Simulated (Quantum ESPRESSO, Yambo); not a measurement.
# Excitons of MoSe2 (P6_3/mmc) on ever denser meshes, part 3 of 3

Aim: follow the lowest exciton of MoSe2 (P6_3/mmc) as the mesh is refined.

Quantum ESPRESSO 7.5 and Yambo 5.3.0; PBE and many-body steps on it, plane waves. Known limits of the many-body steps: not at the basis limit; no spin-orbit coupling in some runs; coarse k mesh; bindings not settled in the k mesh.

So far. Step 8 (Empty states on the mesh, 6×6×2 mesh, 180 bands): On this mesh the gap is 0.833 eV. Step 10 (k mesh (6×6×2)): The lowest state lies at 1.732 eV, 0.209 eV under the direct gap.

The database entry behind the starting cell has ideal inner coordinates that were not refined, so it need not match the best structure at ambient conditions.

## Step 11: Empty states on the mesh, 9×9×2 mesh, 180 bands

This step: Quantum ESPRESSO 7.5; DFT, PBE with spin-orbit coupling, plane waves, norm-conserving pseudopotentials.

Input file pw.in:

```
&control
  calculation = 'nscf'
  prefix = 'x'
  outdir = 'o'
  pseudo_dir = 'pseudo'
/
&system
  ibrav = 0
  nat = 6
  ntyp = 2
  ecutwfc = 104.0
  nbnd = 180
  force_symmorphic = .true.
  noncolin = .true.
  lspinorb = .true.
/
&electrons
  conv_thr = 1e-9
  electron_maxstep = 80
  diago_full_acc = .true.
  diago_thr_init = 5e-6
/
ATOMIC_SPECIES
  Mo 95.95 Mo.upf
  Se 78.971 Se.upf
CELL_PARAMETERS angstrom
  3.2880000000 0.0000000000 0.0000000000
  -1.6440000000 2.8474915276 0.0000000000
  0.0000000000 0.0000000000 12.9000000000
ATOMIC_POSITIONS crystal
  Mo 0.3333333333 0.6666666667 0.2500000000
  Mo 0.6666666667 0.3333333333 0.7500000000
  Se 0.3333333333 0.6666666667 0.6202353616
  Se 0.6666666667 0.3333333333 0.1202353616
  Se 0.3333333333 0.6666666667 0.8797646383
  Se 0.6666666667 0.3333333333 0.3797646384
K_POINTS automatic
  9 9 2 0 0 0
```

The run is started by

```console
OMP_NUM_THREADS=1 mpirun -n 8 pw.x -nk 4 -in pw.in > pw.out
```

Log:

```text
[banner, memory and clock lines left out]
Program PWSCF v.7.5 starts

     Atomic positions and unit cell read from directory:
     o/x.save/

     Message from routine setup:
     using ibrav=0 with symmetry is DISCOURAGED, use correct ibrav instead

     bravais-lattice index     =            0
     lattice parameter (alat)  =       6.2134  a.u.
     unit-cell volume          =     815.0431 (a.u.)^3
     number of atoms/cell      =            6
     number of atomic types    =            2
     number of electrons       =       124.00
[...]
-132.0781-132.0781-132.0781-132.0781-132.0781-132.0781-132.0781-132.0781
  -132.0460-132.0460-132.0460-132.0460-132.0460-132.0460-132.0460-132.0460
[...]
-33.7992 -33.7992 -33.7989 -33.7989 -23.3352 -23.3352 -23.3352 -23.3352
     [... 11 further rows ...]
    26.2809  26.2809  26.6629  26.6629  27.6963  27.6963  27.9020  27.9020
    28.0109  28.0109  28.2949  28.2949

          k = 0.0000 0.1283-0.1274 ( 14568 PWs)   bands (ev):

     [... further k-points ...]

     highest occupied, lowest unoccupied level (ev):    13.5878   14.4958

     XML data file, pseudopotentials, collected wavefunctions
```

Wall time 2.9 min (8 MPI ranks of Arm Neoverse V2, shared host); peak memory 2.4 GiB.

Numbers from this step:

```yaml
gap: 0.9080 eV
k_of_the_valence_top: 0, 0, 0
k_of_the_conduction_bottom: 0.1111, 0.2222, 0
least_direct_gap: 1.394 eV
k_points_computed: 24
lowest_point_of_the_top_converged_band_above_the_valence_top: 14.07 eV
```

On this mesh the gap is 0.908 eV.

## Step 12: Conversion and set-up

This step: Yambo 5.3.0; conversion and set-up on PBE with spin-orbit coupling, plane waves, norm-conserving pseudopotentials.

The run is started by

```console
(cd o/x.save; p2y > p2y.log; mv SAVE ../..); yambo > setup.log
```

Log:

```text
 Yambo, version 5.3.0

 [02] CORE Variables Setup
 =========================

  [02.01] Unit cells
  ==================

  Cell kind             :  HCP
  Atoms in the cell     :  Mo  Se
  number of Mo atoms    :  2
  number of Se atoms    :   4

  List of atomic masses
  Mass of Mo    :  95.95000
  Mass of Se    :  78.97100

  List of atomic coordinates    : [cc]
  Mo1       : -0.31067E-09   3.5873       6.0944      order 1
  Mo2       :   3.10671   1.79366  18.28310  order 2
  Se1       : -0.31067E-09   3.5873       15.120      order 3
[...]
Q [ 1]         [rlu]:  0.000000  0.000000  0.000000
 Q [ 2]         [rlu]:  0.000000  0.000000 -0.500000
 Q [ 3]         [rlu]: -0.27968E-17  0.11111       0.0000
[...]
Q [ 8]         [rlu]: -0.83903E-17  0.33333     -0.50000
 Q [ 9]         [rlu]: -0.11187E-16  0.44444       0.0000
 Q [10]         [rlu]: -0.11187E-16  0.44444     -0.50000
     [... 12 further rows ...]
 Q [23]         [rlu]:  0.333333  0.333333  0.000000
 Q [24]         [rlu]:  0.333333  0.333333 -0.500000

  [03.01] X indexes
  =================

   [03.01.01] Sigma indexes
   ========================

 [06] Game Over & Game summary
```

## Step 13: k mesh (9×9×2)

This step: Bethe-Salpeter equation on PBE with a scissors shift with spin-orbit coupling, plane waves, norm-conserving pseudopotentials.

Input file bse7.in:

```
optics
bss
bse
em1s
dipoles
rim_cut
RandQpts= 1000000
RandGvec= 1 RL
Chimod= "HARTREE"
BSKmod= "SEX"
BSEmod= "resonant"
BSSmod= "d"
BSENGexx= 20 Ry
BSENGBlk= 4 Ry
% BSEQptR
 1 | 1 |
%
% BSEBands
 121 | 128 |
%
% BEnRange
 0 | 4 | eV
%
% BDmRange
 0.1 | 0.1 | eV
%
BEnSteps= 81
% BLongDir
 1 | 0 | 0 |
%
% BndsRnXs
 89 | 180 |
%
NGsBlkXs= 4 Ry
% LongDrXs
 1 | 1 | 1 |
%
% KfnQP_E
 0.548 | 1.0 | 1.0 |
%
WRbsWF
FFTGvecs= 47 Ry
```

The run is started by

```console
OMP_NUM_THREADS=4 mpirun -n 2 yambo -F bse7.in -J bse7 -C bse7 > bse7.log
```

Log:

```text
 Yambo, version 5.3.0

 [02] CORE Variables Setup
 =========================

  [... cell, symmetries and grids as in the set-up ...]

  [02.05] Energies & Occupations
  ==============================

  [X] === General ===
  [X] Electronic Temperature                        :  0.000000  0.000000 [eV K]
  [X] Bosonic    Temperature                        :  0.000000  0.000000 [eV K]
  [X] Finite Temperature mode                       : no
  [X] El. density                                   :  0.10267E+25 [cm-3]
  [X] Fermi Level                                   :  13.58778 [eV]

  [X] === Gaps and Widths ===
  [X] Conduction Band Min                           :  0.908001 [eV]
  [X] Valence Band Max                              :  0.000000 [eV]
  [X] Filled Bands                                  :  124
  [X] Empty Bands                                   :  125  180
  [X] Direct Gap                                    :  1.393588 [eV]
  [X] Direct Gap localized at k                     :  23
  [X] Indirect Gap                                  :  0.908001 [eV]
  [X] Indirect Gap between kpts                     :   1  13
  [X] Last valence band width                       :  1.283149 [eV]
  [X] 1st conduction band width                     :  1.455609 [eV]

 [03] Transferred momenta grid and indexing
 ==========================================

 [BZ sampling] Q-grid is User defined and/or read from the database

 IBZ Q-points                                      :  24
 BZ  Q-points                                      :  162

 K/Q-points units:
 rlu = crystal or reduced units; cc = cartesian coordinates; iku = interal k-units

 Q [ 1]         [rlu]:  0.000000  0.000000  0.000000
 Q [ 2]         [rlu]:  0.000000  0.000000 -0.500000
[...]
X matrix size                                    :   99
  X band range                                     :   89  180
  X e/h energy range                               : -1.000000 -1.000000 [eV]
  X Time ordering                                  : T
  X Hxc Kernel                                     : HARTREE
  X Drude frequency                                :  0.000000  0.000000
  X poles                                          :  100.0000 [o/o]
  RL vectors in the sum                            :   4433
  [r,Vnl] included                                 : yes
  Field direction                                  :  0.577350E-5  0.577350E-5  0.577350E-5
  BZ energy Double Grid                            : no
  BZ energy DbGd points                            : 0
  BZ Q point size factor                           : -1.000000
  X Optical Averaged directions                    : none

 [08] Bethe Salpeter Equation driver
 ===================================

  [08.01] Bethe Salpeter Equation @q1
  ===================================

   [08.01.01] Transition pre-analysis @q1
   ======================================

   [08.01.02] Transition Groups build-up @q1
   =========================================

   [BSK] Transition groups (total):   48
   [BSK] Size (resonant):  2592
   [BSK]         (total):  2592
   [BSK] N. of matrices :  1

   [08.01.03] Loading Dipoles @q1
   ==============================

   [08.01.04] Independent Particles properties @q1
   ===============================================

   ==========================================================

   [BSE] Exchange components :  1265
   [BSE] Correlation components :    99   889

    [08.01.05.01] Screened interaction header I/O
    =============================================

    [08.01.05.02] Main kernel loop
    ==============================

    [08.01.05.03] Wave-Function Phases
    ==================================

    [BSE] WF phases found       :  56.85764 [o/o]

   [08.01.06] BSE solver(s) @q1
   ============================

   [08.01.07] Diago Solver @q1
   ===========================

 [11] Game Over & Game summary
```

This step gave:

| Item | Value |
| --- | --- |
| transitions in the window | 2592 |
| direct gap of the transition levels | 1.942 eV |
| lowest state | 1.812 eV |
| first strong exciton (over a fiftieth of the strongest listed) | 1.812 eV |
| binding of the lowest state below the direct gap | 0.1297 eV |
| Coulomb term of one mesh cell | 0.1103 eV |

The binding is 1.2 times the screened Coulomb term of one mesh cell (0.11 eV), so it is not shown settled.

The lowest state lies at 1.812 eV, 0.130 eV under the direct gap.

Field along x; broadening 0.1 eV; transition window only. Limits: finite bands, cutoff and mesh; exciton not shown settled in the k mesh. ε₂ against photon energy; read off at these points:

| photon energy (eV) | BSE | no electron-hole interaction |
| --- | --- | --- |
| 0.00 | 0.0986 | 0.0861 |
| 0.20 | 0.117 | 0.101 |
| 0.40 | 0.142 | 0.121 |
| 0.60 | 0.176 | 0.146 |
| 0.80 | 0.225 | 0.182 |
| 1.00 | 0.300 | 0.234 |
| 1.20 | 0.428 | 0.315 |
| 1.40 | 0.686 | 0.454 |
| 1.60 | 1.46 | 0.752 |
| 1.80 | 5.41 | 1.79 |
| 2.00 | 5.43 | 4.99 |
| 2.20 | 9.70 | 6.19 |
| 2.40 | 15.2 | 8.61 |
| 2.60 | 17.4 | 17.0 |
| 2.75 | 18.7 | 17.4 |
| 2.80 | 18.0 | 19.1 |
| 2.85 | 16.0 | 20.3 |
| 3.00 | 10.7 | 16.4 |
| 3.20 | 5.27 | 9.10 |
| 3.40 | 2.48 | 4.68 |
| 3.60 | 1.02 | 1.63 |
| 3.80 | 0.563 | 0.806 |
| 4.00 | 0.376 | 0.494 |

The window of bands is narrower than in the first exciton run, so this row is not like for like with it.

## Step 14: Spectrum in a wider window

Input file bse8.in:

```
optics
bss
bse
em1s
dipoles
rim_cut
RandQpts= 1000000
RandGvec= 1 RL
Chimod= "HARTREE"
BSKmod= "SEX"
BSEmod= "resonant"
BSSmod= "h"
BSENGexx= 20 Ry
BSENGBlk= 4 Ry
% BSEQptR
 1 | 1 |
%
% BSEBands
 117 | 140 |
%
% BEnRange
 0 | 7 | eV
%
% BDmRange
 0.1 | 0.1 | eV
%
BEnSteps= 141
% BLongDir
 1 | 0 | 0 |
%
% BndsRnXs
 89 | 180 |
%
NGsBlkXs= 4 Ry
% LongDrXs
 1 | 1 | 1 |
%
% KfnQP_E
 0.548 | 1.0 | 1.0 |
%
BSHayTrs= -0.02
FFTGvecs= 47 Ry
```

The run is started by

```console
OMP_NUM_THREADS=4 mpirun -n 2 yambo -F bse8.in -J bse8,bse7_W -C bse8 > bse8.log
```

Log:

```text
 Yambo, version 5.3.0

 [02] CORE Variables Setup
 =========================

  [... cell, symmetries and grids as in the set-up ...]

  [02.05] Energies & Occupations
  ==============================

  [X] === General ===
  [X] Electronic Temperature                        :  0.000000  0.000000 [eV K]
  [X] Bosonic    Temperature                        :  0.000000  0.000000 [eV K]
  [X] Finite Temperature mode                       : no
  [X] El. density                                   :  0.10267E+25 [cm-3]
[...]
[07] Static Dielectric Matrix
 =============================

    [08.01.05.02] Main kernel loop
    ==============================

    [08.01.05.03] Wave-Function Phases
    ==================================

    [BSE] WF phases found       :  56.48148 [o/o]

   [08.01.06] BSE solver(s) @q1
   ============================

   [08.01.07] Haydock Solver in the optics basis @q1 using the hermitian scheme
   ============================================================================

   Accuracy (requested)      : -0.020000 [o/o]
   Accuracy (reached)        :  0.015000 [o/o]
   Iterations                :   59

 [11] Game Over & Game summary
```

Numbers from this step:

```yaml
transitions_in_the_window: 20736
direct_gap_of_the_transition_levels: 1.942 eV
```

## Step 15: The runs together

| run | mesh | transitions | broadening (eV) | direct gap (eV) | lowest state (eV) | binding (eV) | mesh cell's term (eV) | tallest peak (eV) | height |
| --- | --- | --- | --- | --- | --- | --- | --- | --- | --- |
| excitons | 3×3×1 | 540 | 0.1 | 1.942 | 1.482 | 0.460 | 0.260 | 1.75 | 40.3 |
| k mesh (6×6×2) | 6×6×2 | 2304 | 0.1 | 1.942 | 1.732 | 0.209 | 0.143 | 2.75 | 17.0 |
| k mesh (9×9×2) | 9×9×2 | 2592 | 0.1 | 1.942 | 1.812 | 0.130 | 0.110 | 2.75 | 18.7 |
| spectrum in a wider window | 9×9×2 | 20736 | 0.1 | 1.942 | - | - | - | 3.15 | 27.5 |

## Step 16: Summary of results

- excitons: lowest state 1.482 eV (not settled in the k mesh)
- k mesh (6×6×2): lowest state 1.732 eV (not settled in the k mesh)
- k mesh (9×9×2): lowest state 1.812 eV (not settled in the k mesh)
- spectrum in a wider window: tallest peak 3.1 eV

What this shows: On the 3×3×1 mesh the lowest exciton lies at 1.482 eV, 0.460 eV below the direct gap; one cell of the mesh carries a screened Coulomb term of 0.26 eV by a cubic estimate, rough for this lattice, so this binding is not shown settled. That state is dark or weak; the first strong one lies at 1.509 eV. Bindings below are those of the lowest state. k mesh (6×6×2), against «excitons (3×3×1)»: the lowest state moves by +0.250 eV (keys changed: BSEBands, the mesh and the band window). k mesh (9×9×2), against «k mesh (6×6×2)»: the lowest state moves by +0.080 eV (keys changed: BSEBands, the mesh and the band window). Spectrum in a wider window, against «k mesh (9×9×2)»: the tallest peak goes from 2.75 eV to 3.15 eV (keys changed: BSEBands, BSSmod, BEnRange, BSHayTrs, BEnSteps and the band window). Lines within a few meV of each other can be one level split by numerical noise, or distinct levels. Screening is static and electronic alone, and only transitions inside the band window count. The 3×3×1 mesh is coarse for this cell, which bears on the long-range parts of exchange and screening.

[Paths, hosts, dates, memory and timing lines, banners, echoed tables and standing remarks are left out of the program output.]

[Logs are printed without paths, hosts, clocks, repeated set-up lines and the standing remarks that a program may print on its own settings, such as how far it seeks lower states.]

[Runs of the session that timed out or met a known fault of the program may be left out.]

[Hosts, paths, dates, database ids (printed as entryN), source tags and the programs' standing remarks are cut or masked in the printed files.]
